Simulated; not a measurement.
# Angle-resolved view of monolayer TlF, part 2 of 4

Aim: the bands that angle-resolved photoemission would see on monolayer TlF, and the vacuum level. Spin–orbit coupling is left out of the bands unless a step names it.

DFT, LDA, plane-wave PAW, default files, scalar-relativistic.

So far, gap on the k-mesh (eV): step 2 (the crystal that the slab is cut from) 1.60.

## 3. Relaxing the atoms

System of this step: TlF. The cell holds 8 atoms: 4 Tl and 4 F. Its edges and angles: a = 5.185 Å, b = 5.192 Å, c = 18.124 Å, α = 90.0°, β = 90.0°, γ = 90.0°. It derives from TlF. How the cell was made: sheets cut from a layered crystal; 1 sheet. Regions: L1, 4 atoms (2 F and 2 Tl); L2, 2 atoms (2 F); L3, 2 atoms (2 Tl). Vacuum lies along c.

Levels and vacuum steps follow bond lengths, so the atoms are relaxed first. A dipole correction cancels the field between unlike faces. A dispersion term is on. Its parameters are those fitted for PBE, a rough choice beside LDA, which binds strongly by itself.

input.yaml reads:

```yaml
crystal:
  lattice:
    - [5.1848, 0.0, 0.0]
    - [0.0, 5.1916, 0.0]
    - [0.0, 0.0, 18.1240054]
  atoms:
    - { symbol: Tl, position: [0.25, 0.7348, 0.586184189] }
    - { symbol: Tl, position: [0.75, 0.2652, 0.586184189] }
    - { symbol: F, position: [0.25, 0.2, 0.575316536] }
    - { symbol: F, position: [0.75, 0.8, 0.575316536] }
    - { symbol: F, position: [0.25, 0.67, 0.460920189] }
    - { symbol: F, position: [0.75, 0.33, 0.460920189] }
    - { symbol: Tl, position: [0.25, 0.2425, 0.413815811] }
    - { symbol: Tl, position: [0.75, 0.7575, 0.413815811] }
kpoints:
  mp_grid: { grid: [4, 4, 1] }
scf:
  occupations: { method: fermi_dirac, width: 0.02 }
  n_extra_bands: 8
hamiltonian:
  xc: lda
  pseudopotentials: { kind: paw }
  dispersion: d3bj
output:
  forces: true
  write_potential: true
  volumetric_format: []
efield:
  axis: 3
  dipole_correction: true
relax:
  f_tol: 0.03
  max_steps: 45
```

Run with:

```console
dft run input.yaml --threads 4 --pin off --max-ram 12288MiB --backend cpu --events-out ev --progress --plain --runs-dir out
```

Numbers of over 12 decimals in the logs are rounded to 6 here.

Output:

```text
Warning: the engine holds no damping parameters fitted to this dispersion correction and functional, so the run takes those fitted to pbe (hamiltonian.dispersion, under Limitations)
[...]
Crystal: 8 atoms, lattice volume = 487.851 Å³
Basis set: ecut = 420 eV, 9581 PW (Γ)
Bands: 48, of which v1, the nominal top of the filled ones, is band 40 counted from 1 (39 counted from 0)
Symmetry: 4 space group operations
[...]
k-points: 9 of 16
[...]
SCF iter   1: F=—  HF=-47762.857470 eV  |F-HF|=—  |Δ(HF+E_count)|=         —  Δρ=8.52e-3  dr2=3.04e-1  ethr=1.77e-3  p=-0.255 e·Å  D=-9.47e-2 V/Å  ΔV_dip=1.72 eV  dr2_dipole=2.59e-2  V_vac-E_F(+/−)=4.98/3.27 eV  ⟨swp⟩=6.7  Hψ=1633  notcnv=0
efield: sawtooth ramp at fractional position 0.9500 (placed from the atoms, in the widest stretch of the axis that holds none; the zero of the levels goes with the place), width 0.1000; the density the first Hamiltonian is built on has a dipole p = -0.255 e·Å; the dipole correction subtracts the counter field D = -9.47e-2 V/Å, which shifts the + side's vacuum level by +1.72 eV against the − side's; the planar-averaged density in the ramp window peaks in size at 2.5e-5 e/Å³
[...]
SCF iter   2: F=—  HF=-47762.782459 eV  |F-HF|=—  |Δ(HF+E_count)|=   7.50e-2  Δρ=4.44e-3  dr2=6.92e-2  ethr=3.80e-4  p=-0.348 e·Å  D=-1.29e-1 V/Å  ΔV_dip=2.34 eV  dr2_dipole=1.24e-3  V_vac-E_F(+/−)=5.35/3.01 eV  ⟨swp⟩=2.0  Hψ=910  notcnv=0  defer=26
[...]
SCF iter   6: F=-47762.764628 eV  HF=-47762.764637 eV  |F-HF|=9.09e-6  |Δ(HF+E_count)|=   2.99e-6  Δρ=6.58e-5  dr2=2.13e-5  ethr=2.81e-8  p=-0.393 e·Å  D=-1.46e-1 V/Å  ΔV_dip=2.64 eV  dr2_dipole=1.55e-6  V_vac-E_F(+/−)=5.34/2.70 eV  ⟨swp⟩=9.9  Hψ=3955  notcnv=0
SCF 1 converged in 6 iterations: F = -47762.764628 eV  dr2 = 2.13e-5
[...]
relax step   1: F+E_penalty+E_count = -47762.76462838 eV  Δ(F+E_penalty+E_count) = +0.000e0 eV  max|allowed force component| = 1.382e0 eV/Å  Δτ_max = 0.0000 Å  (6 SCF iters, dr2 threshold 2.25e-5 eV, accepted)
[...]
iter 1 solved again at ethr=1.23e-3 eV; its pass at ethr=3.10e-3 eV (dr2=9.83e-1 eV) is discarded
SCF iter   1: F=—  HF=-47764.007610 eV  |F-HF|=—  |Δ(HF+E_count)|=         —  Δρ=6.18e-3  dr2=9.86e-1  ethr=1.23e-3  p=-0.393 e·Å  D=-1.46e-1 V/Å  ΔV_dip=2.64 eV  dr2_dipole=3.22e-1  V_vac-E_F(+/−)=5.42/2.78 eV  ⟨swp⟩=1.0  Hψ=1794  notcnv=0  defer=10
efield: sawtooth ramp at fractional position 0.9500 (handed on by an earlier solve), width 0.1000; the density the first Hamiltonian is built on has a dipole p = -0.393 e·Å; the dipole correction subtracts the counter field D = -1.46e-1 V/Å, which shifts the + side's vacuum level by +2.64 eV against the − side's; the planar-averaged density in the ramp window peaks in size at 8.4e-7 e/Å³
[...]
SCF iter   2: F=—  HF=-47763.699280 eV  |F-HF|=—  |Δ(HF+E_count)|=   3.08e-1  Δρ=4.41e-3  dr2=1.18e-1  ethr=1.23e-3  p=-0.100 e·Å  D=-3.71e-2 V/Å  ΔV_dip=0.67 eV  dr2_dipole=1.74e-5  V_vac-E_F(+/−)=4.49/3.82 eV  ⟨swp⟩=3.2  Hψ=1030  notcnv=0  defer=27
[...]
SCF iter   6: F=-47763.654481 eV  HF=-47763.654486 eV  |F-HF|=5.22e-6  |Δ(HF+E_count)|=   5.07e-5  Δρ=5.51e-5  dr2=1.45e-5  ethr=1.25e-7  p=-0.065 e·Å  D=-2.42e-2 V/Å  ΔV_dip=0.44 eV  dr2_dipole=9.42e-7  V_vac-E_F(+/−)=4.37/3.93 eV  ⟨swp⟩=9.8  Hψ=4102  notcnv=0
SCF 2 converged in 6 iterations: F = -47763.654481 eV  dr2 = 1.45e-5
[...]
relax step   2: F+E_penalty+E_count = -47763.65448109 eV  Δ(F+E_penalty+E_count) = -8.899e-1 eV  max|allowed force component| = 5.376e-1 eV/Å  Δτ_max = 0.1988 Å  (6 SCF iters, dr2 threshold 1.00e-4 eV, accepted)
SCF iter   1: F=—  HF=-47763.797486 eV  |F-HF|=—  |Δ(HF+E_count)|=         —  Δρ=2.83e-3  dr2=7.32e-2  ethr=2.37e-3  p=-0.065 e·Å  D=-2.42e-2 V/Å  ΔV_dip=0.44 eV  dr2_dipole=5.66e-3  V_vac-E_F(+/−)=4.49/4.05 eV  ⟨swp⟩=4.2  Hψ=877  notcnv=0  defer=30
[...]
SCF iter   6: F=-47763.767824 eV  HF=-47763.767824 eV  |F-HF|=2.31e-8  |Δ(HF+E_count)|=   1.21e-6  Δρ=2.07e-5  dr2=1.45e-6  ethr=2.26e-8  p=-0.021 e·Å  D=-7.89e-3 V/Å  ΔV_dip=0.14 eV  dr2_dipole=3.28e-8  V_vac-E_F(+/−)=4.33/4.19 eV  ⟨swp⟩=10.7  Hψ=3652  notcnv=0
SCF 3 converged in 6 iterations: F = -47763.767824 eV  dr2 = 1.45e-6
relax step   3: F+E_penalty+E_count = -47763.76782389 eV  Δ(F+E_penalty+E_count) = -1.133e-1 eV  max|allowed force component| = 2.547e-1 eV/Å  Δτ_max = 0.0964 Å  (6 SCF iters, dr2 threshold 1.81e-5 eV, accepted)
[...]
relax step   4: F+E_penalty+E_count = -47763.79218468 eV  Δ(F+E_penalty+E_count) = -2.436e-2 eV  max|allowed force component| = 2.872e-1 eV/Å  Δτ_max = 0.1088 Å  (6 SCF iters, dr2 threshold 9.82e-6 eV, accepted)
[...]
relax step   5: F+E_penalty+E_count = -47763.80667876 eV  Δ(F+E_penalty+E_count) = -1.449e-2 eV  max|allowed force component| = 1.886e-2 eV/Å  Δτ_max = 0.0385 Å  (5 SCF iters, dr2 threshold 1.85e-5 eV, accepted)
[...]
SCF iter   4: F=-47763.806680 eV  HF=-47763.806680 eV  |F-HF|=1.68e-9  |Δ(HF+E_count)|=   1.21e-7  Δρ=1.83e-6  dr2=1.60e-8  ethr=1.25e-10  p=-0.000 e·Å  D=-1.70e-4 V/Å  ΔV_dip=0.00 eV  dr2_dipole=1.98e-10  V_vac-E_F(+/−)=4.37/4.37 eV  ⟨swp⟩=7.1  Hψ=3185  notcnv=0
SCF 6 converged in 4 iterations: F = -47763.806680 eV  dr2 = 1.60e-8
[...]
relax step   6: F+E_penalty+E_count = -47763.80667977 eV  Δ(F+E_penalty+E_count) = -1.009e-6 eV  max|allowed force component| = 1.878e-2 eV/Å  Δτ_max = 0.0000 Å  (4 SCF iters, accepted)
NSCF: frozen V_eff on 9 k-points
the band table was solved once a step of the walk had ended and its energy, with any forces and stress, was formed, with the checks that follow a solve (2193 applications of the Hamiltonian). They found nothing against the state; the energy, forces and stress were not computed again (output.eigenvalues in the input reference)
WARN: The output density's exchange-correlation potential varies sharply where the density is thin. Do not read a vacuum level from v_tot or v_xc, or from such a field of the output density. On a cell that repeats whose density bears no net charge and no dipole along the vacuum's axis use v_es (v_loc + v_h of the components); under efield.dipole_correction with no amplitude use v_es + v_field, which holds any externa [...]
SCF converged after 4 iterations
Free energy (F): -47763.806680 eV
[...]
Internal energy: -47763.806680 eV  (E = F + TS)
E sigma→0 (E₀):  -47763.806680 eV
Fermi energy:    -0.612817 eV
Dipole field:    D = -0.000158 V/Å  (p = -0.000425 e·Å, saw-weighted, corrected)
Work function:   Φ+ = 4.3728 eV   Φ− = 4.3697 eV
Levels:          The Fermi level and band energies are counted from a zero that moves with the ramp; work functions are not
[...]
--- Forces (eV/Å), atoms counted from 1 ---
  atom   1  Tl     0.00000000    -0.00546311     0.00555294
  atom   2  Tl     0.00000000     0.00546311     0.00555294
  atom   3  F      0.00000000     0.01878378     0.00709509
  atom   4  F      0.00000000    -0.01878378     0.00709509
  atom   5  F      0.00000000     0.01382893    -0.01216897
  atom   6  F      0.00000000    -0.01382893    -0.01216897
  atom   7  Tl     0.00000000    -0.00484399    -0.00147642
  atom   8  Tl     0.00000000     0.00484399    -0.00147642
  max |Σ_I F_I| component: 1.99e-3 eV/Å
--- Band table (eV; the first three rows and the last of 9) ---
  k-point 0: bands = [... 36 lower, -4.4809, -2.9410, -2.6987, -2.6294, 1.7381, 2.1940, 2.8842, 3.0244, ... 4 higher]
  k-point 1: bands = [... 36 lower, -3.8967, -2.8776, -2.6571, -2.4309, 2.0756, 2.5113, 2.6211, 3.1599, ... 4 higher]
  k-point 2: bands = [... 36 lower, -3.0603, -3.0567, -2.4921, -2.4875, 2.8688, 2.8730, 3.0649, 3.0707, ... 4 higher]
  k-point 8: bands = [... 36 lower, -2.3881, -2.3881, -2.3853, -2.3853, 1.1485, 1.1485, 1.1529, 1.1529, ... 4 higher]
--- Relaxed structure (6 steps of the walk, 6 accepted, 0 SCFs on fresh bases) ---
  F+E_penalty+E_count = -47763.80667977 eV   max|allowed force component| = 1.878e-2 eV/Å
  atoms:
    - { symbol: Tl, position: [0.25, 0.738702, 0.592877] }
    - { symbol: Tl, position: [0.75, 0.261298, 0.592877] }
    - { symbol: F, position: [0.25, 0.208364, 0.556095] }
    - { symbol: F, position: [0.75, 0.791636, 0.556095] }
    - { symbol: F, position: [0.25, 0.708930, 0.462032] }
    - { symbol: F, position: [0.75, 0.291070, 0.462032] }
    - { symbol: Tl, position: [0.25, 0.238750, 0.425232] }
    - { symbol: Tl, position: [0.75, 0.761250, 0.425232] }
```

Run time: 11 s. Hardware: 4 threads of AMD EPYC 9R14 (Zen 4), shared host; peak memory 0.87 GiB.

Step by step:

```csv
step,energy less that of the first step (eV),largest force component (eV/Å)
1,0.0000,1.3819
2,-0.8899,0.5376
3,-1.0032,0.2547
4,-1.0276,0.2872
5,-1.0421,0.0189
6,-1.0421,0.0188
```

The run keeps the 4 symmetry operations that it works with, so distortions that break them were not tested.

The atoms that moved most (Å):

```csv
atom,dx,dy,dz,length
F4,0.000,-0.043,-0.348,0.351
F3,0.000,0.043,-0.348,0.351
Tl7,0.000,-0.019,0.207,0.208
Tl8,0.000,0.019,0.207,0.208
F6,0.000,-0.202,0.020,0.203
F5,0.000,0.202,0.020,0.203
Tl1,0.000,0.020,0.121,0.123
Tl2,0.000,-0.020,0.121,0.123
```

A gap read on the k-mesh alone can miss the band edges.

This step gave:

```
free energy                                                         : -47763.8067 eV
Fermi energy                                                        : -0.6128 eV
gap on the k-mesh                                                   : 3.534 eV
ionisation potential, upper face                                    : 6.145 eV
upper vacuum level less the lowest empty level (Kohn–Sham affinity) : 2.611 eV
ionisation potential, lower face                                    : 6.142 eV
```

The relaxation ends 130 meV an atom lower, with a largest force component of 0.019 eV/Å.

## 4. Bands by layer

The main run: bands along the zone's path, the projected DOS and the planar potential.

input.yaml reads:

```yaml
crystal:
  lattice:
    - [5.1848, 0.0, 0.0]
    - [0.0, 5.1916, 0.0]
    - [0.0, 0.0, 18.1240054]
  atoms:
    - { symbol: Tl, position: [0.25, 0.7387024096, 0.5928770965] }
    - { symbol: Tl, position: [0.75, 0.2612975904, 0.5928770965] }
    - { symbol: F, position: [0.25, 0.2083642861, 0.5560954967] }
    - { symbol: F, position: [0.75, 0.7916357139, 0.5560954967] }
    - { symbol: F, position: [0.25, 0.7089298248, 0.4620321758] }
    - { symbol: F, position: [0.75, 0.2910701752, 0.4620321758] }
    - { symbol: Tl, position: [0.25, 0.2387496198, 0.4252319561] }
    - { symbol: Tl, position: [0.75, 0.7612503802, 0.4252319561] }
kpoints:
  mp_grid: { grid: [6, 6, 1] }
scf:
  occupations: { method: fermi_dirac, width: 0.02 }
  n_extra_bands: 11
hamiltonian:
  xc: lda
  pseudopotentials: { kind: paw }
output:
  forces: true
  write_potential: true
  volumetric_format: []
  efg: { contact_densities: true }
  dos:
    projected: true
    de: 0.05
    e_range: [-30, 12]
    method: { smearing: { sigma: 0.12, scheme: gaussian } }
  eigenstates:
    kpoints:
      - [0.5, 0.0, 0.0]
      - [0.45833333, 0.0, 0.0]
      - [0.41666667, 0.0, 0.0]
      - [0.375, 0.0, 0.0]
      - [0.33333333, 0.0, 0.0]
      - [0.29166667, 0.0, 0.0]
      # [... 40 more points ...]
      - [0.5, 0.08333333, 0.0]
      - [0.5, 0.04166667, 0.0]
    e_range: [-8.0, 6.0]
    unfold:
      supercell_matrix: [[1, 0, 0], [0, 1, 0], [0, 0, 1]]
      layers:
        axis: 3
        edges: [0.20453, 0.434432, 0.471526, 0.546584, 0.555348, 0.813578]
efield:
  axis: 3
  dipole_correction: true
```

Output:

```text
[...]
Crystal: 8 atoms, lattice volume = 487.851 Å³
Basis set: ecut = 420 eV, 9581 PW (Γ)
Bands: 51, of which v1, the nominal top of the filled ones, is band 40 counted from 1 (39 counted from 0)
Symmetry: 4 space group operations
[...]
k-points: 16 of 36
[...]
SCF iter   1: F=—  HF=-47762.958348 eV  |F-HF|=—  |Δ(HF+E_count)|=         —  Δρ=9.44e-3  dr2=3.38e-1  ethr=1.77e-3  p=-0.000 e·Å  D=-1.02e-4 V/Å  ΔV_dip=0.00 eV  dr2_dipole=6.84e-8  V_vac-E_F(+/−)=4.28/4.28 eV  ⟨swp⟩=6.2  Hψ=2962  notcnv=0  defer=2
[...]
SCF iter   7: F=-47762.869958 eV  HF=-47762.869958 eV  |F-HF|=2.16e-8  |Δ(HF+E_count)|=   2.58e-7  Δρ=1.78e-6  dr2=3.03e-8  ethr=1.25e-10  p=-0.000 e·Å  D=-1.72e-4 V/Å  ΔV_dip=0.00 eV  dr2_dipole=6.17e-11  V_vac-E_F(+/−)=4.35/4.35 eV  ⟨swp⟩=18.0  Hψ=6796  notcnv=0
SCF 1 converged in 7 iterations: F = -47762.869958 eV  dr2 = 3.03e-8
[...]
efield: sawtooth ramp at fractional position 0.9591 (kept from the solve that this one continues, or follows in the run), width 0.1000; the density the first Hamiltonian is built on has a dipole p = -0.000 e·Å; the dipole correction subtracts the counter field D = -1.72e-4 V/Å, which shifts the + side's vacuum level by +0.00 eV against the − side's; the planar-averaged density in the ramp window peaks in size at 9.9e-7 e/Å³
[...]
SCF converged after 7 iterations
Free energy (F): -47762.869958 eV
[...]
Internal energy: -47762.869958 eV  (E = F + TS)
E sigma→0 (E₀):  -47762.869958 eV
Fermi energy:    -0.589174 eV
Dipole field:    D = -0.000165 V/Å  (p = -0.000445 e·Å, saw-weighted, corrected)
Work function:   Φ+ = 4.3490 eV   Φ− = 4.3462 eV
[...]
--- Forces (eV/Å), atoms counted from 1 ---
  atom   1  Tl     0.00000000    -0.00309465     0.04693248
  atom   2  Tl     0.00000000     0.00309465     0.04693248
  atom   3  F      0.00000000     0.01981509     0.02112746
  atom   4  F      0.00000000    -0.01981509     0.02112746
  atom   5  F      0.00000000     0.01488112    -0.02625196
  atom   6  F      0.00000000    -0.01488112    -0.02625196
  atom   7  Tl     0.00000000    -0.00248443    -0.04283578
  atom   8  Tl     0.00000000     0.00248443    -0.04283578
  max |Σ_I F_I| component: 2.06e-3 eV/Å
[...]
atom   1  Tl V_zz =   -14.812876   η = 0.2250   by run symmetry: allowed
            electrostatic potential = -17122.082984 V   contact ρ = 15225505.367359 e/Å³
  atom   2  Tl V_zz =   -14.812876   η = 0.2250   by run symmetry: allowed
            electrostatic potential = -17122.082984 V   contact ρ = 15225505.367359 e/Å³
  atom   3  F  V_zz =    +1.189640   η = 0.1719   by run symmetry: allowed
            electrostatic potential = -731.287361 V   contact ρ = 3086.907424 e/Å³
  atom   4  F  V_zz =    +1.189640   η = 0.1719   by run symmetry: allowed
            electrostatic potential = -731.287361 V   contact ρ = 3086.907424 e/Å³
  atom   5  F  V_zz =    +1.163515   η = 0.1662   by run symmetry: allowed
            electrostatic potential = -731.285856 V   contact ρ = 3086.908120 e/Å³
  atom   6  F  V_zz =    +1.163515   η = 0.1662   by run symmetry: allowed
            electrostatic potential = -731.285856 V   contact ρ = 3086.908120 e/Å³
  atom   7  Tl V_zz =   -14.737621   η = 0.2226   by run symmetry: allowed
            electrostatic potential = -17122.079897 V   contact ρ = 15225505.594881 e/Å³
  atom   8  Tl V_zz =   -14.737621   η = 0.2226   by run symmetry: allowed
            electrostatic potential = -17122.079897 V   contact ρ = 15225505.594881 e/Å³
--- Band table (eV; the first three rows and the last of 16) ---
  k-point 0: bands = [... 36 lower, -4.4803, -2.9406, -2.6985, -2.6292, 1.7383, 2.1941, 2.8844, 3.0246, ... 7 higher]
  k-point 1: bands = [... 36 lower, -4.2084, -2.9139, -2.6391, -2.5508, 1.8880, 2.3414, 2.7687, 3.0079, ... 7 higher]
  k-point 2: bands = [... 36 lower, -3.5753, -2.8446, -2.6699, -2.3642, 2.3374, 2.6036, 2.7149, 3.3599, ... 7 higher]
  k-point 15: bands = [... 36 lower, -2.3878, -2.3878, -2.3849, -2.3849, 1.1487, 1.1487, 1.1531, 1.1531, ... 7 higher]
```

Wall time 21 s (4 threads); peak memory 1.4 GiB.

Numbers from this step:

- free energy: -47762.8700 eV
- Fermi energy: -0.5892 eV
- gap on the k-mesh: 3.499 eV
- ionisation potential, upper face: 6.093 eV
- upper vacuum level less the lowest empty level (Kohn–Sham affinity): 2.650 eV
- ionisation potential, lower face: 6.090 eV
- gap on the path: 3.443 eV

A(k,E), total over k along the path and E. Zero: valence-band maximum.

Values in eV⁻¹, 12 rows by 16 columns, each cell a mean:
```
3.9 3.4 2.8 2.1 1.7 2.3 3.4 4.0 3.7 3.6 2.4 2.0 1.9 2.9 3.7 3.8
2.8 2.9 3.0 3.5 3.7 3.3 2.7 3.0 3.4 2.7 0.4 0.1 0.1 0.3 3.7 3.2
0.1 0.2 0.8 1.0 1.0 0.9 0.3 0.1 0.1 1.0 3.2 2.9 3.5 3.4 0.3 0.1
0.0 0.0 0.0 0.0 0.0 0.0 0.0 0.0 0.0 0.0 0.1 0.6 0.3 0.1 0.0 0.0
0.0 0.0 0.0 0.0 0.0 0.0 0.0 0.0 0.0 0.0 0.0 0.1 0.1 0.0 0.0 0.0
0.1 0.1 0.1 0.1 0.1 0.1 0.1 0.1 0.1 0.1 0.1 0.2 0.2 0.1 0.1 0.1
2.8 2.8 2.8 2.5 2.7 2.8 2.8 3.0 3.3 3.4 3.6 3.6 3.8 3.5 3.6 3.2
1.4 1.3 0.9 0.3 0.3 0.7 1.2 1.0 0.6 0.4 0.4 0.4 0.4 0.4 0.5 1.3
5.2 6.1 6.3 6.3 6.5 6.2 5.8 5.4 5.6 6.8 7.2 7.2 7.3 7.3 6.4 5.4
1.8 1.6 2.4 4.7 4.5 2.9 1.8 1.8 1.8 0.8 0.2 0.2 0.2 0.2 0.9 1.8
3.4 3.4 2.4 1.0 1.0 2.2 3.3 3.5 3.7 3.4 3.7 3.6 3.6 3.4 3.7 3.3
0.1 0.1 0.1 0.1 0.1 0.1 0.2 0.2 0.2 0.2 0.3 0.4 0.4 0.3 0.2 0.1
```
Columns: k along the path (Å⁻¹) from 0 to 2.42; rows upwards: E (eV) from -5.94 to 6.48.

A(k,E), top over k along the path and E. Zero: valence-band maximum.

Values in eV⁻¹, 12 rows by 16 columns, each cell a mean:
```
1.55 1.32 0.88 0.57 0.44 0.67 1.30 1.60 1.53 1.40 0.92 0.73 0.70 1.12 1.48 1.55
1.06 1.15 1.21 1.46 1.55 1.36 1.05 1.13 1.26 1.05 0.14 0.03 0.03 0.10 1.44 1.19
0.03 0.06 0.29 0.36 0.36 0.31 0.09 0.03 0.03 0.40 1.31 1.21 1.45 1.39 0.14 0.03
0.01 0.01 0.01 0.02 0.02 0.01 0.01 0.01 0.01 0.02 0.05 0.23 0.14 0.03 0.01 0.01
0.01 0.01 0.01 0.01 0.01 0.01 0.01 0.01 0.01 0.01 0.02 0.02 0.02 0.02 0.01 0.01
0.03 0.03 0.03 0.02 0.02 0.03 0.03 0.03 0.03 0.04 0.05 0.06 0.06 0.04 0.03 0.03
1.04 1.07 1.08 0.95 1.03 1.08 1.06 1.10 1.21 1.26 1.34 1.35 1.45 1.30 1.31 1.19
0.45 0.41 0.26 0.09 0.09 0.20 0.37 0.31 0.20 0.13 0.12 0.11 0.11 0.12 0.17 0.43
1.47 1.72 1.77 1.79 1.85 1.74 1.62 1.52 1.57 1.90 1.98 1.98 1.99 2.03 1.78 1.53
0.50 0.44 0.72 1.41 1.36 0.86 0.53 0.51 0.49 0.21 0.06 0.04 0.05 0.06 0.24 0.51
1.10 1.09 0.78 0.34 0.34 0.71 1.07 1.13 1.18 1.08 1.19 1.13 1.15 1.08 1.17 1.04
0.04 0.04 0.04 0.04 0.04 0.05 0.05 0.05 0.05 0.07 0.11 0.13 0.12 0.08 0.05 0.04
```
Columns: k along the path (Å⁻¹) from 0 to 2.42; rows upwards: E (eV) from -5.94 to 6.48.

(Part 2 of 4 ends here.)

[Logs are printed without paths, hosts, clocks, repeated set-up lines and the standing remarks that a program may print on its own settings, such as how far it seeks lower states.]

[Hosts, paths, dates, database ids (printed as entryN), source tags and the programs' standing remarks are cut or masked in the printed files.]

[Maps of the electrostatic potential energy from the program leave out the sawtooth potential of an applied field or a dipole correction, so their vacuum need not be flat; work functions include it.]
